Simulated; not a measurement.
# Li_Ba (0) in a 80-atom cell of BaLiF3 (Pm-3m)

How does the lattice of BaLiF3 (Pm-3m) respond to Li_Ba at charge 0, and which states lie at the filling edge? The model is a cell of 80 host atoms with 1 Ba taken out and 1 Li put in.

Main program and level: unnamed code; plane-wave PAW DFT, PBEsol; relaxation and single points of a defect supercell.

## Step 1: Set-up

The cell holds 80 atoms: 15 Ba, 17 Li and 48 F. Cell: a = 11.197 Å, b = 11.197 Å, c = 11.197 Å, α = 60.0°, β = 60.0°, γ = 60.0°. It derives from BaLiF3 (space group Pm-3m). Nearest the centre at fractional (0.500, 0.500, 0.500): Li71 at 0.00 Å, F58 at 2.80 Å, F38 at 2.80 Å, F36 at 2.80 Å, F59 at 2.80 Å, F55 at 2.80 Å, F65 at 2.80 Å, F40 at 2.80 Å.

Known beforehand: the electronic dielectric constant, 2.69, and the static one, 15.66, from a response run on this crystal (DFPT, PBEsol) at that run's own cell.

The cell's shortest repeat is 11.2 Å.

Spin is on, and the cell's moment is fixed at 1 μB.

## Step 2: Geometry, PBEsol

Each atom starts 0.05 Å or so off its site in a random direction: a symmetric start keeps its symmetry, and would miss off-centre moves and Jahn–Teller distortions. Forces are taken at one point at (¼, ¼, ¼). The electron count is odd, so at least one spin is unpaired; this run locks the moment at 1 μB.

q0_M1.relax/input.yaml

```yaml
crystal:
  lattice:
    - [0.0, 7.91722089, 7.91722089]
    - [7.91722089, 0.0, 7.91722089]
    - [7.91722089, 7.91722089, 0.0]
  atoms:
    - { symbol: Ba, position: [0.0, 0.0, 0.0] }
    - { symbol: Ba, position: [0.25, 0.25, 0.25] }
    - { symbol: Li, position: [0.125, 0.125, 0.125] }
    - { symbol: Li, position: [0.375, 0.375, 0.375] }
    - { symbol: F, position: [0.0, 0.25, 0.25] }
    - { symbol: F, position: [0.25, 0.0, 0.0] }
    - { symbol: F, position: [0.0, 0.0, 0.25] }
    - { symbol: F, position: [0.25, 0.25, 0.0] }
    - { symbol: F, position: [0.0, 0.25, 0.0] }
    - { symbol: F, position: [0.25, 0.0, 0.25] }
    - { symbol: Ba, position: [0.0, 0.0, 0.5] }
    - { symbol: Ba, position: [0.25, 0.25, 0.75] }
    - { symbol: Li, position: [0.125, 0.125, 0.625] }
    - { symbol: Li, position: [0.375, 0.375, 0.875] }
    - { symbol: F, position: [0.0, 0.25, 0.75] }
    - { symbol: F, position: [0.25, 0.0, 0.5] }
    - { symbol: F, position: [0.0, 0.0, 0.75] }
    - { symbol: F, position: [0.25, 0.25, 0.5] }
    - { symbol: F, position: [0.0, 0.25, 0.5] }
    - { symbol: F, position: [0.25, 0.0, 0.75] }
    - { symbol: Ba, position: [0.0, 0.5, 0.0] }
    - { symbol: Ba, position: [0.25, 0.75, 0.25] }
    - { symbol: Li, position: [0.125, 0.625, 0.125] }
    - { symbol: Li, position: [0.375, 0.875, 0.375] }
    - { symbol: F, position: [0.0, 0.75, 0.25] }
    - { symbol: F, position: [0.25, 0.5, 0.0] }
    - { symbol: F, position: [0.0, 0.5, 0.25] }
    - { symbol: F, position: [0.25, 0.75, 0.0] }
    - { symbol: F, position: [0.0, 0.75, 0.0] }
    - { symbol: F, position: [0.25, 0.5, 0.25] }
    - { symbol: Ba, position: [0.0, 0.5, 0.5] }
    - { symbol: Ba, position: [0.25, 0.75, 0.75] }
    - { symbol: Li, position: [0.125, 0.625, 0.625] }
    - { symbol: Li, position: [0.375, 0.875, 0.875] }
    - { symbol: F, position: [0.0, 0.75, 0.75] }
    - { symbol: F, position: [0.25, 0.5, 0.5] }
    - { symbol: F, position: [0.0, 0.5, 0.75] }
    - { symbol: F, position: [0.25, 0.75, 0.5] }
    - { symbol: F, position: [0.0, 0.75, 0.5] }
    - { symbol: F, position: [0.25, 0.5, 0.75] }
    - { symbol: Ba, position: [0.5, 0.0, 0.0] }
    - { symbol: Ba, position: [0.75, 0.25, 0.25] }
    - { symbol: Li, position: [0.625, 0.125, 0.125] }
    - { symbol: Li, position: [0.875, 0.375, 0.375] }
    - { symbol: F, position: [0.5, 0.25, 0.25] }
    - { symbol: F, position: [0.75, 0.0, 0.0] }
    - { symbol: F, position: [0.5, 0.0, 0.25] }
    - { symbol: F, position: [0.75, 0.25, 0.0] }
    - { symbol: F, position: [0.5, 0.25, 0.0] }
    - { symbol: F, position: [0.75, 0.0, 0.25] }
    - { symbol: Ba, position: [0.5, 0.0, 0.5] }
    - { symbol: Ba, position: [0.75, 0.25, 0.75] }
    - { symbol: Li, position: [0.625, 0.125, 0.625] }
    - { symbol: Li, position: [0.875, 0.375, 0.875] }
    - { symbol: F, position: [0.5, 0.25, 0.75] }
    - { symbol: F, position: [0.75, 0.0, 0.5] }
    - { symbol: F, position: [0.5, 0.0, 0.75] }
    - { symbol: F, position: [0.75, 0.25, 0.5] }
    - { symbol: F, position: [0.5, 0.25, 0.5] }
    - { symbol: F, position: [0.75, 0.0, 0.75] }
    - { symbol: Ba, position: [0.5, 0.5, 0.0] }
    - { symbol: Ba, position: [0.75, 0.75, 0.25] }
    - { symbol: Li, position: [0.625, 0.625, 0.125] }
    - { symbol: Li, position: [0.875, 0.875, 0.375] }
    - { symbol: F, position: [0.5, 0.75, 0.25] }
    - { symbol: F, position: [0.75, 0.5, 0.0] }
    - { symbol: F, position: [0.5, 0.5, 0.25] }
    - { symbol: F, position: [0.75, 0.75, 0.0] }
    - { symbol: F, position: [0.5, 0.75, 0.0] }
    - { symbol: F, position: [0.75, 0.5, 0.25] }
    - { symbol: Li, position: [0.5, 0.5, 0.5] }
    - { symbol: Ba, position: [0.75, 0.75, 0.75] }
    - { symbol: Li, position: [0.625, 0.625, 0.625] }
    - { symbol: Li, position: [0.875, 0.875, 0.875] }
    - { symbol: F, position: [0.5, 0.75, 0.75] }
    - { symbol: F, position: [0.75, 0.5, 0.5] }
    - { symbol: F, position: [0.5, 0.5, 0.75] }
    - { symbol: F, position: [0.75, 0.75, 0.5] }
    - { symbol: F, position: [0.5, 0.75, 0.5] }
    - { symbol: F, position: [0.75, 0.5, 0.75] }
  host:
    repeats: [2, 2, 2]
    atoms:
      - { symbol: Ba, position: [0.0, 0.0, 0.0] }
      - { symbol: Ba, position: [0.5, 0.5, 0.5] }
      # ... 8 more atoms of the perfect host
basis:
  ecutwfc: 420
  xc_grid: 2
hamiltonian:
  xc: pbesol
kpoints:
  mp_grid: { grid: [1, 1, 1], shift: [0.25, 0.25, 0.25] }
magnetization:
  spin_polarized: true
  initial_magnetization: 1
  spin_locking: { lock_magnetization: hard }
scf:
  occupations: { method: fixed }
  max_iter: 100
output:
  forces: true
  charged_corrections:
    epsilon: 2.69
    static_epsilon: 15.66
    defect_position: [0.5, 0.5, 0.5]
relax:
  f_tol: 0.02
  max_steps: 80
  random_displacement: { amplitude: 0.05, seed: 9189 }
checkpoint:
  write: "../q0_M1.relax.run"
  compress: false
  write_wavefunctions: true
  write_every: 100000
```

On the command line:

```
$ dft run input.yaml --threads 4 --pin off --max-ram 7536MiB --backend cpu --events-out ev --progress --plain --runs-dir out
```

Numbers of over 12 decimals in the logs are rounded to 6 here.

What it wrote:

```text
[... repeated set-up lines and file paths are left out, and long positions are rounded to six places ...]
Engine: dft, aarch64-unknown-linux-gnu
Pseudopotentials: kind: paw
Pseudopotential: Ba, paw, valence charge 10, recommended cutoff 420 eV (normal), Ba.paw
Pseudopotential: Li, paw, valence charge 3, recommended cutoff 420 eV (normal), Li.paw
Pseudopotential: F, paw, valence charge 7, recommended cutoff 420 eV (normal), F.paw
Functional definition: PBEsol
  exchange = pbesol_x
  correlation = pbesol_c
Crystal: 80 atoms, lattice volume = 992.541 Å³
Basis set: ecut = 420 eV, 19579 PW (Γ), exchange–correlation on 150×150×150 points (8 copies of the dense FFT grid, shifted against one another)
Bands: 349, of which v1, the nominal top of the filled ones, is band 269 counted from 1 (268 counted from 0)
Symmetry: 1 space group operations
k-points: 1
Non-local potential: Ba, projectors of the file, l = 0: 3, l = 1: 2, l = 2: 2, l = 3: 2
Non-local potential: Li, projectors of the file, l = 0: 3, l = 1: 2, l = 2: 1
Non-local potential: F, projectors of the file, l = 0: 2, l = 1: 2, l = 2: 1
PAW form: soft (Blöchl's): semilocal exchange-correlation on the pseudo side does not see the compensation charge
PAW frozen core: Ba, regenerated for the run's functional, and the local potential with it (the file was generated under x = pbe(κ = 0.804, μ = 0.219515), c = pbe(β = 0.066725))
PAW frozen core: F, regenerated for the run's functional, and the local potential with it (the file was generated under x = pbe(κ = 0.804, μ = 0.219515), c = pbe(β = 0.066725))
PAW one-centre angular grid: Ba, 194 points (default); XC on 64 Gauss nodes
PAW one-centre angular grid: Li, 110 points (default); XC on 64 Gauss nodes
PAW one-centre angular grid: F, 110 points (default); XC on 64 Gauss nodes
Initial density: superposition of atomic densities (chi_scale 0.1, normalization cell, long waves kept (reshape's long-wave potential 0.36 eV rms))
Starting moments: Σ|m| = 1 μB on 80 of 80 sites
Initial wavefunctions: pseudopotential atomic-orbital guess
Functional: x = pbesol(κ = 0.804, μ = 0.123457), c = pbesol(β = 0.046)
SCF iter   1: F=—  HF=-129999.779753 eV  |F-HF|=—  |Δ(HF+E_count)|=         —  Δρ=6.99e-2 (↑6.70e-2 ↓6.99e-2)  dr2=1.80e2  dr2_m=3.42e-1  M=1.000 μB ∫|m|=1.061 μB  β_m=0.30  ethr=3.10e-3  ⟨swp⟩=6.0  Hψ=2504  notcnv=0  defer=156
preconditioner: auto → Resta (q_TF=auto, 2.463 Å⁻¹)  ε∞=4.2  [insulator: Δε(μ)=0.027 eV  Ē_g=14.307 eV  n_scr=258 (ndim 8)  ℏωp=25.6 eV  f_vac=0.000  ε∞_Penn≈4.2]
spin=Collinear: Resta preconditioning applied to the charge; magnetization (m = ρ↑ − ρ↓) channel mixes plain (no charge-response kernel on spin).
SCF iter   2: F=—  HF=-129961.228763 eV  |F-HF|=—  |Δ(HF+E_count)|=    3.86e1  Δρ=2.48e-2 (↑2.09e-2 ↓2.48e-2)  dr2=3.27e1  dr2_m=2.97e-1  M=1.000 μB ∫|m|=1.078 μB  β_m=0.37  ethr=3.10e-3  ⟨swp⟩=3.0  Hψ=1209  notcnv=0  defer=156
[...]
SCF iter   7: F=—  HF=-129950.817550 eV  |F-HF|=—  |Δ(HF+E_count)|=   1.75e-1  Δρ=1.52e-2 (↑2.61e-3 ↓1.52e-2)  dr2=2.45e0  dr2_m=4.84e-1  M=1.000 μB ∫|m|=1.150 μB  β_m=0.38  ethr=6.29e-4  ⟨swp⟩=2.0  Hψ=721  notcnv=0  defer=156
SCF iter   8: F=—  HF=-129950.754300 eV  |F-HF|=—  |Δ(HF+E_count)|=   6.33e-2  Δρ=9.95e-3 (↑2.25e-3 ↓9.95e-3)  dr2=9.71e-1  dr2_m=2.13e-1  M=1.000 μB ∫|m|=1.123 μB  β_m=0.51  ethr=4.56e-4  ⟨swp⟩=1.5  Hψ=547  notcnv=0  defer=156
SCF iter   9: F=—  HF=-129950.754633 eV  |F-HF|=—  |Δ(HF+E_count)|=   3.33e-4  Δρ=1.16e-2 (↑2.16e-3 ↓1.16e-2)  dr2=1.55e0  dr2_m=2.87e-1  M=1.000 μB ∫|m|=1.137 μB  β_m=0.47  ethr=1.81e-4  ⟨swp⟩=3.0  Hψ=947  notcnv=0  defer=156
SCF iter  10: F=—  HF=-129950.751644 eV  |F-HF|=—  |Δ(HF+E_count)|=   2.99e-3  Δρ=1.14e-2 (↑1.93e-3 ↓1.14e-2)  dr2=1.37e0  dr2_m=2.66e-1  M=1.000 μB ∫|m|=1.127 μB  β_m=0.40  ethr=1.81e-4  ⟨swp⟩=3.0  Hψ=713  notcnv=0  defer=156
[...]
SCF iter  91: F=—  HF=-129950.683745 eV  |F-HF|=—  |Δ(HF+E_count)|=   3.24e-6  Δρ=7.48e-4 (↑6.00e-6 ↓7.48e-4)  dr2=4.40e-3  dr2_m=1.27e-3  M=1.000 μB ∫|m|=1.082 μB  β_m=0.00  ethr=3.52e-7  ⟨swp⟩=1.0  Hψ=546  notcnv=0  defer=156
SCF iter  92: F=—  HF=-129950.683750 eV  |F-HF|=—  |Δ(HF+E_count)|=   5.27e-6  Δρ=6.55e-4 (↑5.24e-6 ↓6.55e-4)  dr2=3.22e-3  dr2_m=9.73e-4  M=1.000 μB ∫|m|=1.082 μB  β_m=0.00  ethr=3.52e-7  ⟨swp⟩=1.0  Hψ=546  notcnv=0  defer=156
SCF iter  93: F=—  HF=-129950.683747 eV  |F-HF|=—  |Δ(HF+E_count)|=   2.98e-6  Δρ=1.53e-3 (↑6.54e-6 ↓1.53e-3)  dr2=1.99e-2  dr2_m=5.33e-3  M=1.000 μB ∫|m|=1.085 μB  β_m=0.00  ethr=3.52e-7  ⟨swp⟩=1.0  Hψ=546  notcnv=0  defer=156  recentre
SCF iter  94: F=—  HF=-129950.683744 eV  |F-HF|=—  |Δ(HF+E_count)|=   3.72e-6  Δρ=5.74e-4 (↑3.76e-6 ↓5.74e-4)  dr2=2.21e-3  dr2_m=7.47e-4  M=1.000 μB ∫|m|=1.082 μB  β_m=0.00  ethr=3.52e-7  ⟨swp⟩=1.0  Hψ=546  notcnv=0  defer=156
SCF iter  95: F=—  HF=-129950.683736 eV  |F-HF|=—  |Δ(HF+E_count)|=   7.49e-6  Δρ=8.25e-4 (↑4.09e-6 ↓8.25e-4)  dr2=5.32e-3  dr2_m=1.54e-3  M=1.000 μB ∫|m|=1.081 μB  β_m=0.00  ethr=3.52e-7  ⟨swp⟩=1.0  Hψ=546  notcnv=0  defer=156  recentre
SCF iter  96: F=—  HF=-129950.683747 eV  |F-HF|=—  |Δ(HF+E_count)|=   1.12e-5  Δρ=8.08e-4 (↑3.41e-6 ↓8.08e-4)  dr2=5.20e-3  dr2_m=1.48e-3  M=1.000 μB ∫|m|=1.083 μB  β_m=0.00  ethr=3.52e-7  ⟨swp⟩=1.0  Hψ=546  notcnv=0  defer=156
SCF iter  97: F=—  HF=-129950.683748 eV  |F-HF|=—  |Δ(HF+E_count)|=   5.77e-7  Δρ=7.20e-4 (↑3.45e-6 ↓7.20e-4)  dr2=3.97e-3  dr2_m=1.17e-3  M=1.000 μB ∫|m|=1.083 μB  β_m=0.00  ethr=3.52e-7  ⟨swp⟩=1.0  Hψ=546  notcnv=0  defer=156
SCF iter  98: F=—  HF=-129950.683739 eV  |F-HF|=—  |Δ(HF+E_count)|=   8.56e-6  Δρ=1.06e-3 (↑3.18e-6 ↓1.06e-3)  dr2=7.88e-3  dr2_m=2.56e-3  M=1.000 μB ∫|m|=1.085 μB  β_m=0.00  ethr=3.52e-7  ⟨swp⟩=1.0  Hψ=1252  notcnv=0
SCF iter  99: F=-129950.674788 eV  HF=-129950.683741 eV  |F-HF|=8.95e-3  |Δ(HF+E_count)|=   2.10e-6  Δρ=1.31e-3 (↑4.04e-6 ↓1.31e-3)  dr2=1.17e-2  dr2_m=3.92e-3  M=1.000 μB ∫|m|=1.082 μB  β_m=0.00  ethr=3.52e-7  ⟨swp⟩=1.0  Hψ=1252  notcnv=0
SCF iter 100: F=-129950.533303 eV  HF=-129950.683880 eV  |F-HF|=1.51e-1  |Δ(HF+E_count)|=   1.38e-4  Δρ=5.25e-3 (↑8.90e-6 ↓5.25e-3)  dr2=1.94e-1  dr2_m=6.28e-2  M=1.000 μB ∫|m|=1.096 μB  β_m=0.00  ethr=3.52e-7  ⟨swp⟩=1.0  Hψ=1252  notcnv=0  recentre
Error: did not converge after 100 iterations: dr2 = 1.94e-1 (threshold 1.00e-5), under the density mixer `msr1`, which `scf.mixing.algorithm: auto` chose by the deck's other keys (a typed `msr1` with `scf.mixing.negative_modes: turned` turns such directions [...]
```

It took 3.8 min on 4 threads of Arm Neoverse V1, shared host; peak memory 3 GiB.

In the SCF lines HF is the Harris–Foulkes energy and dr2 the Hartree energy of the density residual, in eV; the loop may stop once dr2 is under the threshold and the program's other checks hold. Hψ counts applications of the Hamiltonian.

Residual by cycle:

cycle, log10 residual and a bar from the least value:
```
        1        2.3 ##############################
       10        0.1 #################
       19       -0.3 ##############
       28       -1.9 ####
       37       -1.2 ########
       46       -2.3 #
       55       -2.2 #
       64       -1.7 #####
       73       -2.5 
       82       -2.1 ##
       91       -2.4 #
      100       -0.7 ###########
```

The run stopped without converging, so none of its numbers is a property of the system.

After 100 cycles the residual stands at 0.19, against 0.050 at cycle 51 and a least value of 0.0019. The cap of 100 cycles in the input ended the loop.

The program's message: “Error: did not converge after 100 iterations: dr2 = 1.94e-1 (threshold 1.00e-5), under the density mixer `msr1`, which `scf.mixing.algorithm: auto` chose by the deck's other keys (a typed `msr1` with …”

(Part 1 of 3 ends here.)

[Logs are printed without paths, hosts, clocks, repeated set-up lines and the standing remarks that a program may print on its own settings, such as how far it seeks lower states.]

[Hosts, paths, dates, database ids (printed as entryN), source tags and the programs' standing remarks are cut or masked in the printed files.]

[A defect's name tells the site on which it was built; relaxed atoms can leave that site.]

[For some hosts the program warned that the k-mesh of the response run may be too coarse for force constants and the static dielectric constant; such warnings are not shown here.]
